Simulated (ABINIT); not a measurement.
# MoS2 (P6_3/mmc): G0W0 with and without spin-orbit coupling, part 2 of 2

Is the spin-orbit change of the gap of MoS2 (P6_3/mmc) the same in DFT and in GW?

ABINIT 10.8.3; PBE and many-body steps on it, plane waves. Known limits of the many-body steps: not at the basis limit; screening head approximate; no spin-orbit coupling in some runs; coarse k mesh.

So far. Step 4 (Scalar-relativistic): The gap on the mesh goes from 1.05 eV to 1.72 eV, a correction of +0.66 eV. Step 5 (Empty states on the mesh, 3×3×1 mesh, 268 bands): On this mesh the gap is 1.045 eV.

The database entry behind the starting cell differs from later determinations by our own check (about 0.3 % long), so it need not match the best structure at ambient conditions.

## (7) With spin-orbit coupling

This step: G0W0 on PBE with spin-orbit coupling, plane waves, norm-conserving pseudopotentials.

run.abi reads:

```
acell 3*1.0 Angstrom
rprim 
  3.169000000004 -0.000000000001 0.000000000000
  -1.584500000001 2.744434504597 0.000000000000
  0.000000000000 0.000000000000 12.324000000000
ntypat 2
znucl 42 16
natom 6
typat 1 1 2 2 2 2
xred 
  0.333333333333 0.666666666667 0.250000000000
  0.666666666667 0.333333333333 0.750000000000
  0.333333333333 0.666666666667 0.623000000000
  0.666666666667 0.333333333333 0.123000000000
  0.333333333333 0.666666666667 0.877000000000
  0.666666666667 0.333333333333 0.377000000000
pp_dirpath "pseudos"
pseudos "Mo.upf, S.upf"
ecut 36
nspinor 2
ngkpt 3 3 1
nshiftk 1
shiftk 0 0 0
kptopt 1
chksymbreak 0
istwfk *1
occopt 1
irdwfk 1
optdriver 4
nband 244
gwcalctyp 0
ecutsigx 36
symsigma 0
nkptgw 2
kptgw 
  0.0000000000 0.0000000000 0.0000000000
  0.3333333333 0.3333333333 0.0000000000
bdgw 
  49 56
  49 56
ecuteps 4.4
irdscr 1
ppmodel 1
indata_prefix "in"
outdata_prefix "out"
tmpdata_prefix "tmp"
```

Launch:

```bash
OMP_NUM_THREADS=1 mpirun -n 8 abinit run.abi > log
```

Numbers of over 12 decimals in the logs are rounded to 6 here.

The program printed:

```text
.Version 10.8.3 of ABINIT. v10.8.2 released Aug 2026.

 Symmetries : space group P6_3/m m c (#194); Bravais hP (primitive hexag.)
[... echo of the input left out ...]
== DATASET  1 ==================================================================
-   mpi_nproc: 8, omp_nthreads: 1 (-1 if OMP is not activated)

--- !DatasetInfo
iteration_state: {dtset: 1, }
dimensions: {natom: 6, nkpt: 3, mband: 244, nsppol: 1, nspinor: 2, nspden: 1, mpw: 7476, }
cutoff_energies: {ecut:  36.0, pawecutdg:  -1.0, }
electrons: {nelect:   5.20000000E+01, charge:   0.00000000E+00, occopt:   1.00000000E+00, tsmear:   1.00000000E-02, }

 SIGMA: Calculation of the GW corrections

 Based on a program developped by R.W. Godby, V. Olevano, G. Onida, and L. Reining.
 Incorporated in ABINIT by V. Olevano, G.-M. Rignanese, and M. Torrent.
.Using double precision arithmetic ; gwpc =  8

[... cell and pseudopotentials left out ...]
--------------------------------------------------------------------------------

 ==== K-mesh for the wavefunctions ====
 Number of points in the irreducible wedge :     3
[... list of points left out ...]
 Together with 24 symmetry operations and time-reversal symmetry
 yields     9 points in the full Brillouin Zone.

 ==== Q-mesh for screening function ====
 Number of points in the irreducible wedge :     3
[... list of points left out ...]
 Together with 24 symmetry operations and time-reversal symmetry
 yields     9 points in the full Brillouin Zone.

 vcoul_init : cutoff-mode = AUXILIARY_FUNCTION
 q-points for optical limit:   1
     1)      0.000010    0.000020    0.000030
 setmesh: FFT mesh size selected  =    32x   32x  128
          total number of points  =       131072

 Number of electrons calculated from density =   52.0000; Expected =   52.0000
[...]
number of omega for Sigma on real axis              0
 max omega for Sigma on real axis  [eV]           0.00
 zcut for avoiding poles [eV]                     0.10

 EPSILON^-1 parameters (SCR file):
 dimension of the eps^-1 matrix on file            315
 dimension of the eps^-1 matrix used               315
 number of plane-waves for wavefunctions          7437
 number of bands                                   244
 number of q-points in IBZ                           3
 number of frequencies                               2
 number of real frequencies                          1
 number of imag frequencies                          1

 matrix elements of self-energy operator (all in [eV])

 Perturbative Calculation

--- !SelfEnergy_ee
iteration_state: {dtset: 1, }
kpoint     : [   0.000,    0.000,    0.000, ]
spin       : 1
KS_gap     :    2.053
QP_gap     :    2.495
Delta_QP_KS:    0.442
data: !SigmaeeData |
     Band     E0 <VxcDFT>   SigX SigC(E0)      Z dSigC/dE  Sig(E)    E-E0       E
       49   7.298 -15.384 -16.752   1.680   0.780  -0.282 -15.141   0.243   7.541
       50   7.298 -15.384 -16.752   1.680   0.780  -0.282 -15.141   0.243   7.541
       51   8.441 -16.361 -17.403   1.475   0.777  -0.287 -16.025   0.336   8.778
[...]
--- !SelfEnergy_ee
iteration_state: {dtset: 1, }
kpoint     : [   0.333,    0.333,    0.000, ]
spin       : 1
KS_gap     :    1.622
QP_gap     :    2.272
Delta_QP_KS:    0.650
data: !SigmaeeData |
     Band     E0 <VxcDFT>   SigX SigC(E0)      Z dSigC/dE  Sig(E)    E-E0       E
[...]
55   9.488 -17.580 -12.691  -3.602   0.776  -0.289 -16.582   0.999  10.486
       56   9.488 -17.580 -12.691  -3.602   0.776  -0.289 -16.582   0.999  10.486

== END DATASET(S) ==============================================================
================================================================================

 -outvars: echo values of variables after computation  --------
           etotal      0.0000000000E+00
            nband         244
             nkpt           3
          spgroup         194
 [... the other variables as echoed above ...]

 Calculation completed.
```

It took 34 s on 8 MPI ranks of AMD EPYC 9R45, shared host; peak memory 2.7 GiB.

Numbers from this step:

```
G0W0 gap on the points computed              : 1.707 eV
starting gap on the mesh                     : 1.045 eV
k of the valence top                         : 0, 0, 0
k of the conduction bottom                   : 0.3333, 0.3333, 0
Z at the valence top                         : 0.777
Z at the conduction bottom                   : 0.775
least direct G0W0 gap on the computed points : 2.272 eV
```

Against G0W0 in ABINIT (3×3×1 mesh, 122 bands, screening to 119.7 eV, Godby-Needs plasmon pole), the gap moves by −0.009 eV.

## (8) Side by side

Times are wall times on 8 MPI ranks of AMD EPYC 9R45, shared host, good to a factor of about two. A run's time includes the screening step that it read.

```csv
run,mesh,bands,screening cutoff (eV),DFT gap (eV),gap on the mesh (eV),direct (eV),ε∞ used,time
scalar-relativistic,3×3×1,122,119.7,1.052,1.716,2.300,19.12,9.8 s
with spin-orbit coupling,3×3×1,244,119.7,1.045,1.707,2.272,19.25,53 s
```

## (9) What came out

```yaml
scalar_relativistic: 1.716 eV
with_spin_orbit_coupling: 1.707 eV
known_limits: not at the basis limit; screening head approximate; no spin-orbit coupling in some runs; coarse k mesh
```

With spin-orbit coupling: −0.009 eV against scalar-relativistic, −0.007 eV of it in the start. Bands and cutoff are finite, so the gap is not at the basis limit. The miss can reach some tenths of an eV and take either sign; the mesh is an error of its own. In the G0W0 runs levels were corrected at 2 k points alone, so a gap called «on the mesh» is the least over those, and an edge elsewhere would be missed. The 3×3×1 mesh is coarse for this cell, which bears on the long-range parts of exchange and screening. The long-wavelength limit of the screening leaves out the non-local commutator, which shifts ε∞.

[Paths, hosts, dates, memory and timing lines, banners, echoed tables and standing remarks are left out of the program output.]

[Logs are printed without paths, hosts, clocks, repeated set-up lines and the standing remarks that a program may print on its own settings, such as how far it seeks lower states.]

[Runs of the session that timed out or met a known fault of the program may be left out.]

[Hosts, paths, dates, database ids (printed as entryN), source tags and the programs' standing remarks are cut or masked in the printed files.]

[G0W0 gaps are taken among the corrected bands and points alone; a level outside them can change the order at an edge.]

[Where the unnamed code stands beside ABINIT at settings called matched, ABINIT's density can come from a denser mesh and the files from another edition; pairs whose starting gaps differed by over 0.03 eV were left out, so agreement reads better than it is.]
